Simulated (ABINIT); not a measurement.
## In2S3 (R-3c): bands and cutoff in G0W0 with ABINIT

Wanted: a converged G0W0 gap of In2S3 (R-3c), or an estimate of the limit.

Main program and level: ABINIT 10.8.3; PBEsol and many-body steps on it, plane waves.

## Step 1: Set-up

The structure is trigonal, space group R-3c (No. 167). Conventional cell: a = 6.561 Å, b = 6.561 Å, c = 17.570 Å, α = 90.00°, β = 90.00°, γ = 120.00°. Nearest to In lie 6 S at 2.51 to 2.75 Å. Nearest to S lie 4 In at 2.51 to 2.75 Å. Farther neighbours and most contacts between anions are not listed.

The cell and positions come from the Crystallography Open Database and are kept as given unless a step says otherwise.

## Step 2: Empty states on the mesh, 2×2×2 mesh, 557 bands

This step: ABINIT 10.8.3; DFT, PBEsol, plane waves, norm-conserving pseudopotentials.

The sums over transitions need many empty states on a uniform mesh; this step solves for them.

Contents of run.abi:

```
acell 3*1.0 Angstrom
rprim 
  3.280500000020 1.893997558088 5.856666666700
  -3.280500000020 1.893997558088 5.856666666700
  0.000000000000 -3.787995116177 5.856666666700
ntypat 2
znucl 49 16
natom 10
typat 1 1 1 1 2 2 2 2 2 2
xred 
  0.355000000000 0.355000000000 0.355000000000
  0.145000000000 0.145000000000 0.145000000000
  0.645000000000 0.645000000000 0.645000000000
  0.855000000000 0.855000000000 0.855000000000
  0.560000000000 0.940000000000 0.250000000000
  0.250000000000 0.560000000000 0.940000000000
  0.940000000000 0.250000000000 0.560000000000
  0.440000000000 0.060000000000 0.750000000000
  0.750000000000 0.440000000000 0.060000000000
  0.060000000000 0.750000000000 0.440000000000
pp_dirpath "pseudos"
pseudos "In.upf, S.upf"
ecut 33
ngkpt 2 2 2
nshiftk 1
shiftk 0 0 0
kptopt 1
chksymbreak 0
iscf -2
irdden 1
istwfk *1
nband 557
nbdbuf 50
tolwfr 1e-09
nstep 60
prtvol 0
indata_prefix "in"
outdata_prefix "out"
tmpdata_prefix "tmp"
```

The run is started by

```bash
OMP_NUM_THREADS=1 mpirun -n 4 abinit run.abi > log
```

Numbers of over 12 decimals in the logs are rounded to 6 here.

Output:

```text
.Version 10.8.3 of ABINIT. v10.8.2 released Aug 2026.

 Symmetries : space group R-3 c (#167); Bravais hR (rhombohedral)
[... echo of the input left out ...]
== DATASET  1 ==================================================================
-   mpi_nproc: 4, omp_nthreads: 1 (-1 if OMP is not activated)

--- !DatasetInfo
iteration_state: {dtset: 1, }
dimensions: {natom: 10, nkpt: 4, mband: 557, nsppol: 1, nspinor: 1, nspden: 1, mpw: 13350, }
cutoff_energies: {ecut:  33.0, pawecutdg:  -1.0, }
[...]
3.43783    3.44434    3.44576    3.44577    3.45441    3.45443    3.45815    3.46201
   3.46448    3.47547    3.48679    3.48704    3.49060    3.49104    3.49938    3.50396
   3.50562    3.51249    3.52800    3.53166    3.54746
 prteigrs : prtvol=0 or 1, do not print more k-points.

== END DATASET(S) ==============================================================
================================================================================

 -outvars: echo values of variables after computation  --------
            nband         557
             nkpt           4
          spgroup         167
 [... the other variables as echoed above ...]

 Calculation completed.
```

Run time: 9.4 min. Hardware: 4 MPI ranks of Arm Neoverse V2, shared host; peak memory 1.1 GiB; 37 min of CPU time.

This step gave:

* gap: 0.6218 eV
* k of the valence top: 0.5, 0, 0
* k of the conduction bottom: 0, 0, 0
* least direct gap: 0.6974 eV
* k points computed: 4
* lowest point of the top converged band, above the valence top: 84.4361 eV

On this mesh the gap is 0.622 eV.

The density comes from a self-consistent run that is not shown.

## Step 3: Screening, 2×2×2 mesh, 148 bands, screening to 50.9 eV

The RPA dielectric matrix is built and inverted for each q.

This step: RPA screening on PBEsol, plane waves, norm-conserving pseudopotentials.

Changes to run.abi since step 2:

```diff
@@ -28,10 +28,11 @@
 chksymbreak 0
-iscf -2
-irdden 1
 istwfk *1
-nband 557
-nbdbuf 50
-tolwfr 1e-09
-nstep 60
-prtvol 0
+occopt 1
+irdwfk 1
+optdriver 3
+nband 148
+ecuteps 1.87
+inclvkb 2
+awtr 1
+symchi 1
 indata_prefix "in"
```

Output:

```text
.Version 10.8.3 of ABINIT. v10.8.2 released Aug 2026.

 Symmetries : space group R-3 c (#167); Bravais hR (rhombohedral)
[... echo of the input left out ...]
== DATASET  1 ==================================================================
-   mpi_nproc: 4, omp_nthreads: 1 (-1 if OMP is not activated)

--- !DatasetInfo
iteration_state: {dtset: 1, }
dimensions: {natom: 10, nkpt: 4, mband: 148, nsppol: 1, nspinor: 1, nspden: 1, mpw: 13350, }
cutoff_energies: {ecut:  33.0, pawecutdg:  -1.0, }
electrons: {nelect:   1.20000000E+02, charge:   0.00000000E+00, occopt:   1.00000000E+00, tsmear:   1.00000000E-02, }

 SCREENING: Calculation of the susceptibility and dielectric matrices

 Based on a program developped by R.W. Godby, V. Olevano, G. Onida, and L. Reining.
 Incorporated in ABINIT by V. Olevano, G.-M. Rignanese, and M. Torrent.
.Using double precision arithmetic ; gwpc =  8

[... cell and pseudopotentials left out ...]
--------------------------------------------------------------------------------

 ==== K-mesh for the wavefunctions ====
 Number of points in the irreducible wedge :     4
[... list of points left out ...]
 Together with 12 symmetry operations and time-reversal symmetry
 yields     8 points in the full Brillouin Zone.

 ==== Q-mesh for the screening function ====
 Number of points in the irreducible wedge :     4
[... list of points left out ...]
 Together with 12 symmetry operations and time-reversal symmetry
 yields     8 points in the full Brillouin Zone.

 setmesh: FFT mesh size selected  =    48x   48x   48
          total number of points  =       110592

 vcoul_init : cutoff-mode = AUXILIARY_FUNCTION
 q-points for optical limit:   1
     1)      0.000010    0.000020    0.000030

- screening: taking advantage of time-reversal symmetry
- Maximum band index for partially occupied states nbvw = 60
- Remaining bands to be divided among processors   nbcw = 88
- Number of bands treated by each node ~22

 Number of electrons calculated from density =  120.0000; Expected =  120.0000
 average of density, n =  0.081445
 r_s =    1.4311
 omega_plasma =   27.5288 [eV]

 calculating chi0 at frequencies [eV] :
  1    0.000000E+00    0.000000E+00
  2    0.000000E+00    2.752880E+01

--------------------------------------------------------------------------------
  q-point number  1        q = ( 0.000000, 0.000000, 0.000000) [r.l.u.]
--------------------------------------------------------------------------------
[... chi0 elements left out ...]
 For q-point:  0.000010 0.000020 0.000030
  dielectric constant =  42.1722
  dielectric constant without local fields =  43.5341

  Average fulfillment of the sum rule on Im[epsilon] for q-point    1 :     32.63  [%]
[... wings left out ...]
  q-point number  2        q = ( 0.500000, 0.000000, 0.000000) [r.l.u.]
--------------------------------------------------------------------------------
[... chi0 elements left out ...]
  Average fulfillment of the sum rule on Im[epsilon] for q-point    2 :     36.42  [%]

 [... 2 further q-points ...]
```

The job ended after 2.1 min (4 MPI ranks; peak memory 3.4 GiB; 8.6 min of CPU time).

Numbers from this step:

| Quantity | Value |
| --- | --- |
| ε∞ with local fields, on this mesh, along the program's q direction | 42.17 |
| the same without local fields | 43.53 |
| plasma frequency | 27.53 eV |
| plane waves in the screening matrix | 175 |

Local fields lower ε∞ by 3 %. On a Γ-centred mesh this coarse the value itself is usually too large, while a short band sum pulls it down.

## Step 4: 148 bands, 50.9 eV

The self-energy is evaluated for the states that the input lists, and the levels follow from it, in one-shot runs by the linearised quasiparticle equation.

This step: G0W0 on PBEsol, plane waves, norm-conserving pseudopotentials.

Changes to run.abi since step 3:

```diff
@@ -31,8 +31,21 @@
 irdwfk 1
-optdriver 3
+optdriver 4
 nband 148
+gwcalctyp 0
+ecutsigx 33
+symsigma 1
+nkptgw 4
+kptgw 
+  0.5000000000 0.0000000000 0.0000000000
+  0.0000000000 0.0000000000 0.0000000000
+  0.5000000000 0.5000000000 0.0000000000
+  0.5000000000 0.5000000000 0.5000000000
+bdgw 
+  59 62
+  59 62
+  59 62
+  57 62
 ecuteps 1.87
-inclvkb 2
-awtr 1
-symchi 1
+irdscr 1
+ppmodel 1
 indata_prefix "in"
```

Output:

```text
.Version 10.8.3 of ABINIT. v10.8.2 released Aug 2026.

 Symmetries : space group R-3 c (#167); Bravais hR (rhombohedral)
[... echo of the input left out ...]
== DATASET  1 ==================================================================
-   mpi_nproc: 4, omp_nthreads: 1 (-1 if OMP is not activated)

--- !DatasetInfo
iteration_state: {dtset: 1, }
dimensions: {natom: 10, nkpt: 4, mband: 148, nsppol: 1, nspinor: 1, nspden: 1, mpw: 13350, }
cutoff_energies: {ecut:  33.0, pawecutdg:  -1.0, }
electrons: {nelect:   1.20000000E+02, charge:   0.00000000E+00, occopt:   1.00000000E+00, tsmear:   1.00000000E-02, }

 SIGMA: Calculation of the GW corrections

 Based on a program developped by R.W. Godby, V. Olevano, G. Onida, and L. Reining.
 Incorporated in ABINIT by V. Olevano, G.-M. Rignanese, and M. Torrent.
.Using double precision arithmetic ; gwpc =  8

[... cell and pseudopotentials left out ...]
--------------------------------------------------------------------------------

 ==== K-mesh for the wavefunctions ====
 Number of points in the irreducible wedge :     4
[... list of points left out ...]
 Together with 12 symmetry operations and time-reversal symmetry
 yields     8 points in the full Brillouin Zone.

 ==== Q-mesh for screening function ====
 Number of points in the irreducible wedge :     4
[... list of points left out ...]
 Together with 12 symmetry operations and time-reversal symmetry
 yields     8 points in the full Brillouin Zone.

 vcoul_init : cutoff-mode = AUXILIARY_FUNCTION
 q-points for optical limit:   1
     1)      0.000010    0.000020    0.000030
 setmesh: FFT mesh size selected  =    72x   72x   72
          total number of points  =       373248

 Number of electrons calculated from density =  120.0000; Expected =  120.0000
 average of density, n =  0.081445
 r_s =    1.4311
 omega_plasma =   27.5288 [eV]

 === KS Band Gaps ===
  >>>> For spin  1
   Minimum direct gap =   0.6976 [eV], located at k-point      :   0.0000  0.0000  0.0000
   Fundamental gap    =   0.6219 [eV], Top of valence bands at :   0.5000  0.0000  0.0000
                                       Bottom of conduction at :   0.0000  0.0000  0.0000
 SIGMA fundamental parameters:
 PLASMON POLE MODEL  1
 number of plane-waves for SigmaX                13277
 number of plane-waves for SigmaC and W            175
 number of plane-waves for wavefunctions         13277
 number of bands                                   148
 number of independent spin polarizations            1
 number of spinorial components                      1
 number of k-points in IBZ                           4
 number of q-points in IBZ                           4
 number of symmetry operations                      12
 number of k-points in BZ                            8
 number of q-points in BZ                            8
 number of frequencies for dSigma/dE                 9
 frequency step for dSigma/dE [eV]                0.25
 number of omega for Sigma on real axis              0
 max omega for Sigma on real axis  [eV]           0.00
 zcut for avoiding poles [eV]                     0.10

 EPSILON^-1 parameters (SCR file):
 dimension of the eps^-1 matrix on file            175
 dimension of the eps^-1 matrix used               175
 number of plane-waves for wavefunctions         13277
 number of bands                                   148
 number of q-points in IBZ                           4
 number of frequencies                               2
 number of real frequencies                          1
 number of imag frequencies                          1

 matrix elements of self-energy operator (all in [eV])

 Perturbative Calculation

--- !SelfEnergy_ee
iteration_state: {dtset: 1, }
kpoint     : [   0.500,    0.000,    0.000, ]
spin       : 1
KS_gap     :    2.403
QP_gap     :    3.257
Delta_QP_KS:    0.854
data: !SigmaeeData |
     Band     E0 <VxcDFT>   SigX SigC(E0)      Z dSigC/dE  Sig(E)    E-E0       E
       59   4.609 -13.432 -15.824   2.736   0.776  -0.289 -13.165   0.266   4.876
       60   4.609 -13.432 -15.824   2.736   0.776  -0.289 -13.165   0.266   4.876
       61   7.012 -12.716  -8.745  -2.575   0.803  -0.246 -11.596   1.120   8.132
       62   7.012 -12.716  -8.745  -2.575   0.803  -0.246 -11.596   1.120   8.132

--- !SelfEnergy_ee
iteration_state: {dtset: 1, }
kpoint     : [   0.000,    0.000,    0.000, ]
spin       : 1
KS_gap     :    0.698
QP_gap     :    1.735
Delta_QP_KS:    1.037
data: !SigmaeeData |
     Band     E0 <VxcDFT>   SigX SigC(E0)      Z dSigC/dE  Sig(E)    E-E0       E
       59   4.533 -13.218 -15.668   2.789   0.775  -0.291 -12.955   0.262   4.796
       60   4.533 -13.218 -15.668   2.789   0.775  -0.291 -12.955   0.262   4.796
[...]
--- !SelfEnergy_ee
iteration_state: {dtset: 1, }
kpoint     : [   0.500,    0.500,    0.000, ]
spin       : 1
KS_gap     :    2.759
QP_gap     :    3.652
Delta_QP_KS:    0.893
data: !SigmaeeData |
     Band     E0 <VxcDFT>   SigX SigC(E0)      Z dSigC/dE  Sig(E)    E-E0       E
[...]
--- !SelfEnergy_ee
iteration_state: {dtset: 1, }
kpoint     : [   0.500,    0.500,    0.500, ]
spin       : 1
KS_gap     :    2.360
QP_gap     :    3.249
Delta_QP_KS:    0.889
data: !SigmaeeData |
     Band     E0 <VxcDFT>   SigX SigC(E0)      Z dSigC/dE  Sig(E)    E-E0       E
[...]
60   4.435 -13.500 -15.994   2.818   0.776  -0.288 -13.249   0.251   4.686
       61   6.795 -12.821  -8.844  -2.558   0.804  -0.244 -11.680   1.141   7.935
       62   6.795 -12.821  -8.844  -2.558   0.804  -0.244 -11.680   1.141   7.935

 New Fermi energy :        2.095854E-01 Ha ,    5.703110E+00 eV

 === QP Band Gaps ===
  >>>> For spin  1
   Minimum direct gap =   1.7349 [eV], located at k-point      :   0.0000  0.0000  0.0000
   Fundamental gap    =   1.6551 [eV], Top of valence bands at :   0.5000  0.0000  0.0000
                                       Bottom of conduction at :   0.0000  0.0000  0.0000

== END DATASET(S) ==============================================================
================================================================================

 -outvars: echo values of variables after computation  --------
           etotal      0.0000000000E+00
            nband         148
             nkpt           4
          spgroup         167
 [... the other variables as echoed above ...]

 Calculation completed.
```

It took 18 s on 4 MPI ranks; peak memory 2.6 GiB; 70 s of CPU time.

Numbers from this step:

```
G0W0 gap on the mesh                         : 1.655 eV
starting gap on the mesh                     : 0.6218 eV
k of the valence top                         : 0.5, 0, 0
k of the conduction bottom                   : 0, 0, 0
Z at the valence top                         : 0.776
Z at the conduction bottom                   : 0.809
least direct G0W0 gap on the computed points : 1.735 eV
```

The gap on the mesh goes from 0.62 eV to 1.65 eV, a correction of +1.03 eV.

## Step 5: Screening, 2×2×2 mesh, 195 bands, screening to 67.5 eV

This step: RPA screening on PBEsol, plane waves, norm-conserving pseudopotentials.

Changes to run.abi since step 4:

```diff
@@ -31,21 +31,8 @@
 irdwfk 1
-optdriver 4
-nband 148
-gwcalctyp 0
-ecutsigx 33
-symsigma 1
-nkptgw 4
-kptgw 
-  0.5000000000 0.0000000000 0.0000000000
-  0.0000000000 0.0000000000 0.0000000000
-  0.5000000000 0.5000000000 0.0000000000
-  0.5000000000 0.5000000000 0.5000000000
-bdgw 
-  59 62
-  59 62
-  59 62
-  57 62
-ecuteps 1.87
-irdscr 1
-ppmodel 1
+optdriver 3
+nband 195
+ecuteps 2.48
+inclvkb 2
+awtr 1
+symchi 1
 indata_prefix "in"
```

Output:

```text
.Version 10.8.3 of ABINIT. v10.8.2 released Aug 2026.

 Symmetries : space group R-3 c (#167); Bravais hR (rhombohedral)
[... echo of the input left out ...]
== DATASET  1 ==================================================================
-   mpi_nproc: 4, omp_nthreads: 1 (-1 if OMP is not activated)

--- !DatasetInfo
iteration_state: {dtset: 1, }
dimensions: {natom: 10, nkpt: 4, mband: 195, nsppol: 1, nspinor: 1, nspden: 1, mpw: 13350, }
cutoff_energies: {ecut:  33.0, pawecutdg:  -1.0, }
electrons: {nelect:   1.20000000E+02, charge:   0.00000000E+00, occopt:   1.00000000E+00, tsmear:   1.00000000E-02, }

 SCREENING: Calculation of the susceptibility and dielectric matrices

 Based on a program developped by R.W. Godby, V. Olevano, G. Onida, and L. Reining.
 Incorporated in ABINIT by V. Olevano, G.-M. Rignanese, and M. Torrent.
.Using double precision arithmetic ; gwpc =  8

[... cell and pseudopotentials left out ...]
--------------------------------------------------------------------------------

 ==== K-mesh for the wavefunctions ====
 Number of points in the irreducible wedge :     4
[... list of points left out ...]
 Together with 12 symmetry operations and time-reversal symmetry
 yields     8 points in the full Brillouin Zone.

 ==== Q-mesh for the screening function ====
 Number of points in the irreducible wedge :     4
[... list of points left out ...]
 Together with 12 symmetry operations and time-reversal symmetry
 yields     8 points in the full Brillouin Zone.

 setmesh: FFT mesh size selected  =    48x   48x   48
          total number of points  =       110592

 vcoul_init : cutoff-mode = AUXILIARY_FUNCTION
 q-points for optical limit:   1
     1)      0.000010    0.000020    0.000030

- screening: taking advantage of time-reversal symmetry
- Maximum band index for partially occupied states nbvw = 60
- Remaining bands to be divided among processors   nbcw = 135
- Number of bands treated by each node ~33

 Number of electrons calculated from density =  120.0000; Expected =  120.0000
 average of density, n =  0.081445
 r_s =    1.4311
 omega_plasma =   27.5288 [eV]

 calculating chi0 at frequencies [eV] :
  1    0.000000E+00    0.000000E+00
  2    0.000000E+00    2.752880E+01

--------------------------------------------------------------------------------
  q-point number  1        q = ( 0.000000, 0.000000, 0.000000) [r.l.u.]
--------------------------------------------------------------------------------
[... chi0 elements left out ...]
 For q-point:  0.000010 0.000020 0.000030
  dielectric constant =  41.4752
  dielectric constant without local fields =  43.5693

  Average fulfillment of the sum rule on Im[epsilon] for q-point    1 :     40.54  [%]
[... wings left out ...]
  q-point number  2        q = ( 0.500000, 0.000000, 0.000000) [r.l.u.]
--------------------------------------------------------------------------------
[... chi0 elements left out ...]
  Average fulfillment of the sum rule on Im[epsilon] for q-point    2 :     44.29  [%]

 [... 2 further q-points ...]
```

The job ended after 3.3 min (4 MPI ranks; peak memory 3.7 GiB).

Numbers from this step:

- ε∞ with local fields, on this mesh, along the program's q direction: 41.48
- the same without local fields: 43.57
- plasma frequency: 27.53 eV
- plane waves in the screening matrix: 283

(Part 1 of 2 ends here.)

[Paths, hosts, dates, memory and timing lines, banners, echoed tables and standing remarks are left out of the program output.]

[Logs are printed without paths, hosts, clocks, repeated set-up lines and the standing remarks that a program may print on its own settings, such as how far it seeks lower states.]

[Runs of the session that timed out or met a known fault of the program may be left out.]

[Hosts, paths, dates, database ids (printed as entryN), source tags and the programs' standing remarks are cut or masked in the printed files.]

[G0W0 gaps are taken among the corrected bands and points alone; a level outside them can change the order at an edge.]

[Where the unnamed code stands beside ABINIT at settings called matched, ABINIT's density can come from a denser mesh and the files from another edition; pairs whose starting gaps differed by over 0.03 eV were left out, so agreement reads better than it is.]
